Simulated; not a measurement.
# Mn3GaC: parallel and opposed starts

A self-consistent run ends on one state, which hangs on the start. Several orders of Mn3GaC are therefore started and their energies compared.

Main program and level: unnamed code; PBE; plane-wave spin-polarised DFT, collinear, PAW, self-consistent single point; PAW set soft_1.

## Step 1: The starting structure

The structure is cubic, space group Pm-3m (No. 221). Conventional cell: a = 3.896 Å, b = 3.896 Å, c = 3.896 Å, α = 90.00°, β = 90.00°, γ = 90.00°. Nearest to Mn lie 2 C at 1.95 Å and 4 Ga at 2.75 Å and 8 Mn at 2.75 Å. Nearest to Ga lie 12 Mn at 2.75 Å. C has 6 Mn at 1.95 Å nearest. Farther neighbours are not listed.

Coordinates:

```cif
data_structure
_symmetry_space_group_name_H-M 'Pm-3m'
_symmetry_Int_Tables_number 221
_cell_length_a 3.8960
_cell_length_b 3.8960
_cell_length_c 3.8960
_cell_angle_alpha 90.000
_cell_angle_beta 90.000
_cell_angle_gamma 90.000
_cell_volume 59.14
loop_
_atom_site_label
_atom_site_type_symbol
_atom_site_symmetry_multiplicity
_atom_site_Wyckoff_symbol
_atom_site_fract_x
_atom_site_fract_y
_atom_site_fract_z
_atom_site_occupancy
Mn1 Mn 3 c 0.00000 0.50000 0.50000 1
Ga1 Ga 1 a 0.00000 0.00000 0.00000 1
C1 C 1 b 0.50000 0.50000 0.50000 1
```

## Step 2: Run 1 (ferro +++)

The density is converged from the given moments; the state reached depends on that start.

All moments start parallel, the simplest order.

File input.yaml:

```yaml
crystal:
  lattice:
    - [3.896, 0.0, 0.0]
    - [0.0, 3.896, 0.0]
    - [0.0, 0.0, 3.896]
  atoms:
    - { symbol: Mn, position: [0.0, 0.5, 0.5], spin: 3.5 }
    - { symbol: Mn, position: [0.5, 0.0, 0.5], spin: 3.5 }
    - { symbol: Mn, position: [0.5, 0.5, 0.0], spin: 3.5 }
    - { symbol: Ga, position: [0.0, 0.0, 0.0] }
    - { symbol: C, position: [0.5, 0.5, 0.5] }
magnetization:
  spin_polarized: true
kpoints:
  mp_grid: { grid: [8, 8, 8] }
hamiltonian:
  xc: pbe
  pseudopotentials: { kind: paw, paw: { folder: soft_1 } }
scf:
  occupations: { method: fermi_dirac, width: 0.05 }
  lower_state_search: "off"
checkpoint:
  write: ground.run
  compress: false
  write_wavefunctions: false
  write_every: 100000
output:
  write_density: true
  write_potential: true
  elf: true
  volumetric_format: npy
```

Launch:

```sh
$ dft run input.yaml --threads 4 --pin off --max-ram 8192MiB --backend cpu --events-out ev --progress --plain --runs-dir out
```

Numbers of over 12 decimals in the logs are rounded to 6 here.

Output:

```text
Engine: dft, aarch64-unknown-linux-gnu
Pseudopotentials: kind: paw
Pseudopotential: Mn, paw, valence charge 15, recommended cutoff 420 eV (normal), soft_1/Mn.paw
Pseudopotential: Ga, paw, valence charge 13, recommended cutoff 420 eV (normal), soft_1/Ga.paw
Pseudopotential: C, paw, valence charge 4, recommended cutoff 420 eV (normal), soft_1/C.paw
Functional definition: PBE
  parameter kappa = 0.804
  parameter beta = 0.066725
  exchange = pbe_x(kappa = kappa, mu = beta*pi^2/3)
  correlation = pbe_c(beta = beta)
Crystal: 5 atoms, lattice volume = 59.137 Å³
Basis set: ecut = 420 eV, 1189 PW (Γ)
Bands: 44, of which v1, the nominal top of the filled ones, is band 31 counted from 1 (30 counted from 0)
Symmetry: 48 space group operations
Space group: Pm-3m (ITA 221), of the structure as read, at distance tolerance 3.9e-5 Å
Magnetic group: BNS 221.92 (UNI 1594), of the structure as read, at distance tolerance 3.9e-5 Å
k-points: 35 of 512
Non-local potential: Mn, projectors of the file, l = 0: 3, l = 1: 2, l = 2: 3, l = 3: 1
Non-local potential: Ga, projectors of the file, l = 0: 2, l = 1: 2, l = 2: 3, l = 3: 1
Non-local potential: C, projectors of the file, l = 0: 2, l = 1: 2, l = 2: 1
PAW form: soft (Blöchl's): semilocal exchange-correlation on the pseudo side does not see the compensation charge
PAW one-centre angular grid: Mn, 590 points (default); XC on 64 Gauss nodes
PAW one-centre angular grid: Ga, 590 points (default); XC on 64 Gauss nodes
PAW one-centre angular grid: C, 110 points (default); XC on 64 Gauss nodes
Initial density: superposition of atomic densities (chi_scale 0.1, normalization cell, long waves kept (reshape's long-wave potential 0.01 eV rms))
Starting moments: Σ|m| = 10.5 μB on 3 of 5 sites
Initial wavefunctions: pseudopotential atomic-orbital guess
Functional: x = pbe(κ = 0.804, μ = 0.219515), c = pbe(β = 0.066725)
SCF iter   1: F=—  HF=-15731.384774 eV  |F-HF|=—  |Δ(HF+E_count)|=         —  Δρ=5.31e-2 (↑3.57e-2 ↓5.31e-2)  dr2=4.52e0  dr2_m=4.88e-1  M=8.503 μB ∫|m|=9.109 μB  β_m=0.30  ethr=3.10e-3  ⟨swp⟩=6.3  Hψ=10369  notcnv=0  defer=5
preconditioner: auto → Kerker (q_TF=auto, 2.750 Å⁻¹)  [metal: Δε(μ)=0.013 eV  Ē_g=10.698 eV  σ=0.050 eV  W_gap=0.07  n_scr=18 (ndim 8)  ℏωp=29.8 eV  f_vac=0.000  D(μ)=3.53/eV (n_scr^D=32)]
spin=Collinear: Kerker preconditioning applied to the charge; magnetization (m = ρ↑ − ρ↓) channel mixes plain (no charge-response kernel on spin).
SCF iter   2: F=—  HF=-15730.894359 eV  |F-HF|=—  |Δ(HF+E_count)|=   4.90e-1  Δρ=4.52e-2 (↑3.09e-2 ↓4.52e-2)  dr2=2.03e0  dr2_m=5.46e-1  M=8.320 μB ∫|m|=9.016 μB  β_m=0.30  ethr=3.10e-3  ⟨swp⟩=2.0  Hψ=4228  notcnv=0  defer=240
Mixer restart at iter 2: flushing history
spin-set hold released at iteration 2 (the charge has settled, or the pull on large starting moments outlasts its swing): the magnetisation degrees of freedom join the quasi-Newton model from the next iteration; the mixer history was flushed
SCF iter   3: F=—  HF=-15730.764329 eV  |F-HF|=—  |Δ(HF+E_count)|=   1.30e-1  Δρ=3.73e-2 (↑2.67e-2 ↓3.73e-2)  dr2=9.82e-1  dr2_m=4.46e-1  M=8.055 μB ∫|m|=8.807 μB  β_m=0.55  ethr=3.10e-3  ⟨swp⟩=2.0  Hψ=3422  notcnv=0  defer=240
SCF iter   4: F=—  HF=-15730.773533 eV  |F-HF|=—  |Δ(HF+E_count)|=   9.20e-3  Δρ=2.39e-2 (↑2.39e-2 ↓2.22e-2)  dr2=5.40e-2  dr2_m=2.82e-1  M=6.901 μB ∫|m|=7.845 μB  β_m=0.82  ethr=1.58e-3  ⟨swp⟩=2.1  Hψ=4197  notcnv=0  defer=252
SCF iter   5: F=—  HF=-15730.910819 eV  |F-HF|=—  |Δ(HF+E_count)|=   1.37e-1  Δρ=8.07e-3 (↑8.07e-3 ↓6.56e-3)  dr2=9.28e-3  dr2_m=2.62e-2  M=6.064 μB ∫|m|=6.985 μB  β_m=0.91  ethr=8.71e-5  ⟨swp⟩=2.5  Hψ=5218  notcnv=0  defer=252
SCF iter   6: F=—  HF=-15730.934857 eV  |F-HF|=—  |Δ(HF+E_count)|=   2.40e-2  Δρ=4.02e-3 (↑4.02e-3 ↓3.78e-3)  dr2=1.20e-2  dr2_m=2.71e-3  M=5.839 μB ∫|m|=6.675 μB  β_m=0.74  ethr=1.50e-5  ⟨swp⟩=3.0  Hψ=5609  notcnv=0  defer=254
SCF iter   7: F=—  HF=-15730.913135 eV  |F-HF|=—  |Δ(HF+E_count)|=   2.17e-2  Δρ=2.17e-3 (↑1.62e-3 ↓2.17e-3)  dr2=4.59e-4  dr2_m=1.87e-3  M=5.853 μB ∫|m|=6.677 μB  β_m=0.87  ethr=1.50e-5  ⟨swp⟩=2.3  Hψ=5229  notcnv=0  defer=247
SCF iter   8: F=—  HF=-15730.915140 eV  |F-HF|=—  |Δ(HF+E_count)|=   2.00e-3  Δρ=8.37e-4 (↑8.37e-4 ↓4.88e-4)  dr2=2.96e-4  dr2_m=1.96e-4  M=5.692 μB ∫|m|=6.479 μB  β_m=0.94  ethr=7.40e-7  ⟨swp⟩=2.4  Hψ=5132  notcnv=0  defer=247
SCF iter   9: F=—  HF=-15730.915313 eV  |F-HF|=—  |Δ(HF+E_count)|=   1.73e-4  Δρ=5.14e-4 (↑3.78e-4 ↓5.14e-4)  dr2=3.33e-4  dr2_m=5.67e-6  M=5.655 μB ∫|m|=6.431 μB  β_m=0.76  ethr=4.77e-7  ⟨swp⟩=2.2  Hψ=5155  notcnv=0  defer=247
SCF iter  10: F=—  HF=-15730.915283 eV  |F-HF|=—  |Δ(HF+E_count)|=   2.94e-5  Δρ=5.42e-4 (↑5.42e-4 ↓1.83e-4)  dr2=1.24e-4  dr2_m=6.02e-5  M=5.627 μB ∫|m|=6.399 μB  β_m=0.84  ethr=4.77e-7  ⟨swp⟩=2.5  Hψ=4841  notcnv=0  defer=247
SCF iter  11: F=—  HF=-15730.915292 eV  |F-HF|=—  |Δ(HF+E_count)|=   8.65e-6  Δρ=2.77e-4 (↑2.77e-4 ↓1.56e-4)  dr2=1.59e-5  dr2_m=2.38e-5  M=5.614 μB ∫|m|=6.384 μB  β_m=0.87  ethr=2.00e-7  ⟨swp⟩=1.5  Hψ=3175  notcnv=0  defer=247
SCF iter  12: F=—  HF=-15730.915324 eV  |F-HF|=—  |Δ(HF+E_count)|=   3.24e-5  Δρ=1.19e-4 (↑1.19e-4 ↓8.54e-5)  dr2=1.18e-6  dr2_m=5.51e-6  M=5.587 μB ∫|m|=6.354 μB  β_m=0.93  ethr=2.56e-8  ⟨swp⟩=2.4  Hψ=4566  notcnv=0  defer=247
SCF iter  13: F=—  HF=-15730.915333 eV  |F-HF|=—  |Δ(HF+E_count)|=   9.17e-6  Δρ=6.28e-5 (↑6.28e-5 ↓4.49e-5)  dr2=2.13e-7  dr2_m=1.53e-6  M=5.570 μB ∫|m|=6.334 μB  β_m=0.96  ethr=1.90e-9  ⟨swp⟩=2.5  Hψ=5225  notcnv=0  defer=247
SCF iter  14: F=—  HF=-15730.915337 eV  |F-HF|=—  |Δ(HF+E_count)|=   3.58e-6  Δρ=3.31e-5 (↑3.31e-5 ↓1.41e-5)  dr2=2.05e-7  dr2_m=2.85e-7  M=5.555 μB ∫|m|=6.317 μB  β_m=0.98  ethr=1.61e-10  ⟨swp⟩=9.0  Hψ=11726  notcnv=0
SCF iter  15: F=-15730.915338 eV  HF=-15730.915338 eV  |F-HF|=2.69e-8  |Δ(HF+E_count)|=   6.98e-7  Δρ=3.00e-6 (↑3.00e-6 ↓2.69e-6)  dr2=8.38e-9  dr2_m=1.03e-9  M=5.545 μB ∫|m|=6.306 μB  ethr=1.61e-10  ⟨swp⟩=2.0  Hψ=9767  notcnv=0
SCF 1 converged in 15 iterations: F = -15730.915338 eV  dr2 = 8.38e-9
  greatest PAW one-centre occupation: 1.001 electrons in one spin orbital (limit 2), on the Mn atom at site 1 (counted from 0), in its partial waves of l = 1
SCF converged after 15 iterations
Magnetization: 5.5451 μB (33.7725 up, 28.2275 down)
Absolute magnetization: 6.3014 μB (∫|ρ↑−ρ↓|, with the PAW one-centre terms)
Spin contamination: 0.1140 ħ² per cell (⟨S²⟩ above its minimum at these occupations)
Per-site moments (μB) at R_I (Å): [(1.706297, 0.80355), (1.706297, 0.80355), (1.706297, 0.80355), (-0.117993, 1.136391), (-0.156800, 0.80355)]
Free energy (F): -15730.915338 eV
Harris-Foulkes:  -15730.915338 eV  (|F-HF|=2.69e-8)
Internal energy: -15730.864628 eV  (E = F + TS)
E sigma→0 (E₀):  -15730.889983 eV
Entropy (-TS):   -0.050709 eV (-10.142 meV/atom)
Fermi energy:    15.407159 eV
--- Per-component energies (eV) ---
  E_band       = -629.658777
  E_kinetic    = 1156.976842
  E_local      = -7388.259498  (includes V_loc(G=0)·N_el)
  E_nonlocal   = 1304.580182
  E_hartree    = 3148.992107
  E_xc         = -439.216684
  E_vxc        = -534.740932  (∫ρ·V_xc dr)
  E_paw        = -6073.935362  (= ΣΔE_a)
  E_vpaw       = -1466.199614  (= ΣTr[D̂ρ^β])
  E_aug_tail   = 0.000147  (compensation charges beyond the density's cutoff)
  E_ewald      = -7440.002362
  E_smearing   = -0.050709  (= −TS)
  E_closure    = -0.000000  (closes the sum)
  Σ components = -15730.915338   (vs F -15730.915338, Δ=0.00e0)
--- Band table (eV; the first three rows and the last of 70) ---
  k-point 0 ↑: bands = [... 27 lower, 14.1319, 14.1319, 14.1319, 14.4332, 14.4332, 15.3787, 15.5810, 15.5810, ... 9 higher]
  k-point 1 ↑: bands = [... 27 lower, 14.0882, 14.1596, 14.1596, 14.3985, 14.4343, 15.3050, 15.5811, 15.6713, ... 9 higher]
  k-point 2 ↑: bands = [... 27 lower, 13.9760, 14.0753, 14.1998, 14.1998, 14.4323, 15.0959, 15.5816, 15.9362, ... 9 higher]
  k-point 34 ↓: bands = [... 27 lower, 14.9278, 15.1505, 15.1505, 15.1505, 16.7779, 16.7779, 17.2651, 17.2651, ... 9 higher]
```

It took 6.1 s on 4 threads of Arm Neoverse V1, shared host; peak memory 0.44 GiB.

The column dr2 measures how far the density is from self-consistency, as an energy; F and HF (Harris–Foulkes) agree once it is small.

Site moment by atom:

| atom | site moment (μB) |
| --- | --- |
| Mn1 | 1.71 |
| Mn2 | 1.71 |
| Mn3 | 1.71 |
| Ga4 | -0.12 |
| C5 | -0.16 |

The run ends ferromagnetic, with moments up to 1.71 μB.

Spin density in the ac plane at fractional y = 0.500, with atoms of Mn and C within 0.2 Å of it.

Values in e/Å³, 14 rows by 14 columns, each cell a mean:
```
 0.0  0.0  0.0  0.0  0.2  0.7  1.8  2.5  1.5  0.4  0.1  0.0  0.0  0.0
 0.0  0.0  0.0  0.0  0.1  0.2  0.6  0.7  0.5  0.2  0.1  0.0  0.0  0.0
 0.0  0.0  0.0  0.0  0.0  0.1  0.1  0.2  0.1  0.0  0.0  0.0  0.0  0.0
 0.2  0.1  0.0  0.0  0.0  0.0  0.0  0.0  0.0  0.0  0.0  0.0  0.1  0.1
 0.6  0.4  0.1  0.0  0.0  0.0 -0.1 -0.1  0.0  0.0  0.0  0.0  0.2  0.4
 2.3  1.2  0.3  0.1  0.0 -0.1 -0.1 -0.1 -0.1  0.0  0.0  0.1  0.5  1.5
 3.8  1.9  0.4  0.1  0.0 -0.1 -0.1 -0.1 -0.1 -0.1  0.0  0.2  0.7  2.5
 2.7  1.4  0.3  0.1  0.0 -0.1 -0.1 -0.1 -0.1 -0.1  0.0  0.1  0.6  1.8
 1.0  0.6  0.2  0.0  0.0  0.0 -0.1 -0.1 -0.1  0.0  0.0  0.1  0.2  0.7
 0.2  0.1  0.1  0.0  0.0  0.0  0.0  0.0  0.0  0.0  0.0  0.0  0.1  0.2
 0.1  0.0  0.0  0.0  0.0  0.0  0.1  0.1  0.1  0.0  0.0  0.0  0.0  0.0
 0.0  0.0  0.0  0.0  0.1  0.2  0.3  0.4  0.3  0.1  0.0  0.0  0.0  0.0
 0.0  0.0  0.0  0.0  0.1  0.6  1.4  1.9  1.2  0.4  0.1  0.0  0.0  0.0
 0.0  0.0  0.0  0.1  0.2  1.0  2.7  3.8  2.3  0.6  0.2  0.0  0.0  0.0
```
Columns run along a (3.9 Å), rows up along c (3.9 Å). Atoms in or near the plane, at fractional coordinates: Mn at (0.00, 0.50), Mn at (0.50, 0.00), C at (0.50, 0.50).

Valence density in the ac plane at fractional y = 0.500, with atoms of Mn and C within 0.2 Å of it. It is the smooth field of the valence electrons, not physical close to the nuclei.

Ten even steps from '_' (0 e/Å³) to '@' (27 e/Å³), each cell a mean:
```
__________..++##==..________
____________..::..__________
____________________________
____________________________
..________________________..
++--____________________..==
@@++..__________________::##
##==..__________________..++
::..______________________..
____________________________
____________________________
____________....____________
__________..==++--__________
__________::##@@++..________
```
Columns run along a (3.9 Å), rows up along c (3.9 Å). Atoms in or near the plane, at fractional coordinates: Mn at (0.00, 0.50), Mn at (0.50, 0.00), C at (0.50, 0.50).

ELF in the ac plane at fractional y = 0.500, with atoms of Mn and C within 0.2 Å of it. It is the smooth field of the valence electrons, not physical close to the nuclei.

Values, 14 rows by 14 columns, each cell a mean:
```
0.29 0.29 0.24 0.18 0.25 0.48 0.66 0.72 0.62 0.39 0.21 0.19 0.27 0.29
0.26 0.27 0.28 0.21 0.19 0.31 0.45 0.51 0.42 0.26 0.18 0.23 0.28 0.27
0.18 0.20 0.25 0.27 0.22 0.20 0.24 0.26 0.23 0.20 0.23 0.28 0.23 0.19
0.23 0.20 0.18 0.27 0.38 0.43 0.45 0.46 0.45 0.42 0.35 0.23 0.18 0.21
0.45 0.37 0.22 0.23 0.51 0.70 0.71 0.70 0.72 0.66 0.42 0.20 0.26 0.39
0.68 0.58 0.33 0.24 0.56 0.71 0.49 0.34 0.56 0.72 0.45 0.23 0.42 0.62
0.78 0.69 0.41 0.26 0.58 0.64 0.23 0.05 0.34 0.70 0.46 0.26 0.51 0.72
0.72 0.62 0.36 0.25 0.57 0.69 0.40 0.23 0.49 0.71 0.45 0.24 0.45 0.66
0.53 0.44 0.25 0.23 0.53 0.73 0.69 0.64 0.71 0.70 0.43 0.20 0.31 0.48
0.28 0.23 0.18 0.25 0.42 0.53 0.57 0.58 0.56 0.51 0.38 0.22 0.19 0.25
0.17 0.18 0.23 0.28 0.25 0.23 0.25 0.26 0.24 0.23 0.27 0.27 0.21 0.18
0.23 0.25 0.28 0.23 0.18 0.25 0.36 0.41 0.33 0.22 0.18 0.25 0.28 0.24
0.29 0.29 0.25 0.18 0.23 0.44 0.62 0.69 0.58 0.37 0.20 0.20 0.27 0.29
0.30 0.29 0.23 0.17 0.28 0.53 0.72 0.78 0.68 0.45 0.23 0.18 0.26 0.29
```
Columns run along a (3.9 Å), rows up along c (3.9 Å). Atoms in or near the plane, at fractional coordinates: Mn at (0.00, 0.50), Mn at (0.50, 0.00), C at (0.50, 0.50).

## Step 3: Order 2, typed as antiferro q=(0,0,1/2) +−+−+−

Wavevectors q are in fractions of the reciprocal vectors of the first cell as typed.

Now an order with opposed moments, at the same cutoff and smearing.

The cell is doubled to 10 atoms to hold this order.

input.yaml, the sections that differ from step 2:

```yaml
crystal:
  lattice:
    - [3.896, 0.0, 0.0]
    - [0.0, 3.896, 0.0]
    - [0.0, 0.0, 7.792]
  atoms:
    - { symbol: Mn, position: [0.0, 0.5, 0.25], spin: 3.5 }
    - { symbol: Mn, position: [0.0, 0.5, 0.75], spin: -3.5 }
    - { symbol: Mn, position: [0.5, 0.0, 0.25], spin: 3.5 }
    - { symbol: Mn, position: [0.5, 0.0, 0.75], spin: -3.5 }
    - { symbol: Mn, position: [0.5, 0.5, 0.0], spin: 3.5 }
    - { symbol: Mn, position: [0.5, 0.5, 0.5], spin: -3.5 }
    - { symbol: Ga, position: [0.0, 0.0, 0.0] }
    - { symbol: Ga, position: [0.0, 0.0, 0.5] }
    - { symbol: C, position: [0.5, 0.5, 0.25] }
    - { symbol: C, position: [0.5, 0.5, 0.75] }
kpoints:
  mp_grid: { grid: [8, 8, 4] }
# magnetization, hamiltonian, scf, checkpoint: as in step 2
# output: removed
```

Output:

```text
[...]
Crystal: 10 atoms, lattice volume = 118.273 Å³
Basis set: ecut = 420 eV, 2355 PW (Γ)
Bands: 87, of which v1, the nominal top of the filled ones, is band 62 counted from 1 (61 counted from 0)
Symmetry: 8 space group operations
[...]
k-points: 45 of 256 (time reversal used)
[...]
Starting moments: Σ|m| = 21 μB on 6 of 10 sites
Starting magnetic order: antiferromagnet; a translation exchanges its spin sublattices: spin-degenerate at every k-point
[...]
SCF iter   1: F=—  HF=-31462.931560 eV  |F-HF|=—  |Δ(HF+E_count)|=         —  Δρ=4.69e-2 (↑4.69e-2 ↓4.69e-2)  dr2=9.18e0  dr2_m=1.17e0  M=0.000 μB ∫|m|=18.024 μB  β_m=0.30  ethr=3.10e-3  ⟨swp⟩=4.1  Hψ=11947  notcnv=0  defer=218
[...]
SCF iter  18: F=-31461.789501 eV  HF=-31461.789501 eV  |F-HF|=8.19e-8  |Δ(HF+E_count)|=   2.24e-8  Δρ=4.51e-6 (↑4.51e-6 ↓4.51e-6)  dr2=8.61e-8  dr2_m=3.15e-9  M=0.000 μB ∫|m|=12.626 μB  ethr=8.06e-11  ⟨swp⟩=1.1  Hψ=7591  notcnv=0
SCF 1 converged in 18 iterations: F = -31461.789501 eV  dr2 = 8.61e-8
[...]
SCF converged after 18 iterations
Magnetization: 0.0000 μB (62.0000 up, 62.0000 down)
Absolute magnetization: 12.6307 μB (∫|ρ↑−ρ↓|, with the PAW one-centre terms)
[...]
Per-site moments (μB) at R_I (Å): [(1.653218, 0.80355), (-1.653218, 0.80355), (1.653218, 0.80355), (-1.653218, 0.80355), (1.857685, 0.80355), (-1.857685, 0.803550), (-0.031729, 1.136391), (0.031729, 1.136391), (-0.085490, 0.80355), (0.085490, 0.803550)]
Free energy (F): -31461.789501 eV
[...]
Internal energy: -31461.702094 eV  (E = F + TS)
E sigma→0 (E₀):  -31461.745797 eV
Entropy (-TS):   -0.087407 eV (-8.741 meV/atom)
Fermi energy:    15.356322 eV
[...]
```

It took 25 s on 4 threads; peak memory 0.83 GiB.

Site moment by atom:

| atom | site moment (μB) |
| --- | --- |
| Mn1 | 1.65 |
| Mn2 | -1.65 |
| Mn3 | 1.65 |
| Mn4 | -1.65 |
| Mn5 | 1.86 |
| Mn6 | -1.86 |
| Ga7 | -0.03 |
| Ga8 | 0.03 |
| C9 | -0.09 |
| C10 | 0.09 |

The run ends antiferromagnetic, with moments up to 1.86 μB, 4.12 meV an atom above the first run in free energy.

## Step 4: Run 3 (antiferro q=(0,1/2,1/2) +−+−+−)

The density is converged from the given moments; the state reached depends on that start.

The cell is doubled to 10 atoms to hold this order.

This run holds the same structure in another cell (b 3.896 → 7.792 Å, c 7.792 → 5.510 Å, α 90.0 → 45.0°).

input.yaml, the sections that differ from step 3:

```yaml
crystal:
  lattice:
    - [3.896, 0.0, 0.0]
    - [0.0, 7.792, 0.0]
    - [0.0, 3.896, 3.896]
  atoms:
    - { symbol: Mn, position: [0.0, 0.0, 0.5], spin: 3.5 }
    - { symbol: Mn, position: [0.0, 0.5, 0.5], spin: -3.5 }
    - { symbol: Mn, position: [0.5, 0.75, 0.5], spin: 3.5 }
    - { symbol: Mn, position: [0.5, 0.25, 0.5], spin: -3.5 }
    - { symbol: Mn, position: [0.5, 0.25, 0.0], spin: 3.5 }
    - { symbol: Mn, position: [0.5, 0.75, 0.0], spin: -3.5 }
    - { symbol: Ga, position: [0.0, 0.0, 0.0] }
    - { symbol: Ga, position: [0.0, 0.5, 0.0] }
    - { symbol: C, position: [0.5, 0.0, 0.5] }
    - { symbol: C, position: [0.5, 0.5, 0.5] }
kpoints:
  mp_grid: { grid: [8, 4, 8] }
# magnetization, hamiltonian, scf, checkpoint: as in step 3
```

Output:

```text
[...]
Crystal: 10 atoms, lattice volume = 118.273 Å³
Basis set: ecut = 420 eV, 2321 PW (Γ)
Bands: 87, of which v1, the nominal top of the filled ones, is band 62 counted from 1 (61 counted from 0)
Symmetry: 4 space group operations
[...]
k-points: 65 of 256 (time reversal used)
[...]
Starting moments: Σ|m| = 21 μB on 6 of 10 sites
[...]
Per-site moments (μB) at R_I (Å): [(2.128105, 0.80355), (-2.128105, 0.80355), (1.635078, 0.803550), (-1.635078, 0.803550), (1.635078, 0.80355), (-1.635078, 0.80355), (0.00345915, 1.136391), (-0.00345915, 1.136391), (-0.035931, 0.80355), (0.035931, 0.803550)]
Free energy (F): -31461.819342 eV
[...]
Internal energy: -31461.740854 eV  (E = F + TS)
E sigma→0 (E₀):  -31461.780098 eV
Entropy (-TS):   -0.078489 eV (-7.849 meV/atom)
Fermi energy:    15.381519 eV
[...]
[key lines of the parts left out:]
SCF converged after 18 iterations
Magnetization: 0.0000 μB (62.0000 up, 62.0000 down)
```

It took 42 s on 4 threads; peak memory 1 GiB.

Site moment by atom:

| atom | site moment (μB) |
| --- | --- |
| Mn1 | 2.13 |
| Mn2 | -2.13 |
| Mn3 | 1.64 |
| Mn4 | -1.64 |
| Mn5 | 1.64 |
| Mn6 | -1.64 |
| Ga7 | 0.00 |
| Ga8 | 0.00 |
| C9 | -0.04 |
| C10 | 0.04 |

The run ends antiferromagnetic, with moments up to 2.13 μB, 1.13 meV an atom above the first run in free energy.

(Part 1 of 2 ends here.)

[Logs and program files are shortened in this print: banners, set-up blocks, solver, clock and traceback lines can be left out without a mark of their own.]

[Logs are printed without paths, hosts, clocks, repeated set-up lines and the standing remarks that a program may print on its own settings, such as how far it seeks lower states.]

[Hosts, paths, dates, database ids (printed as entryN), source tags and the programs' standing remarks are cut or masked in the printed files.]

[Where a cell is said to come from a database of computed structures, the database is the Materials Project.]
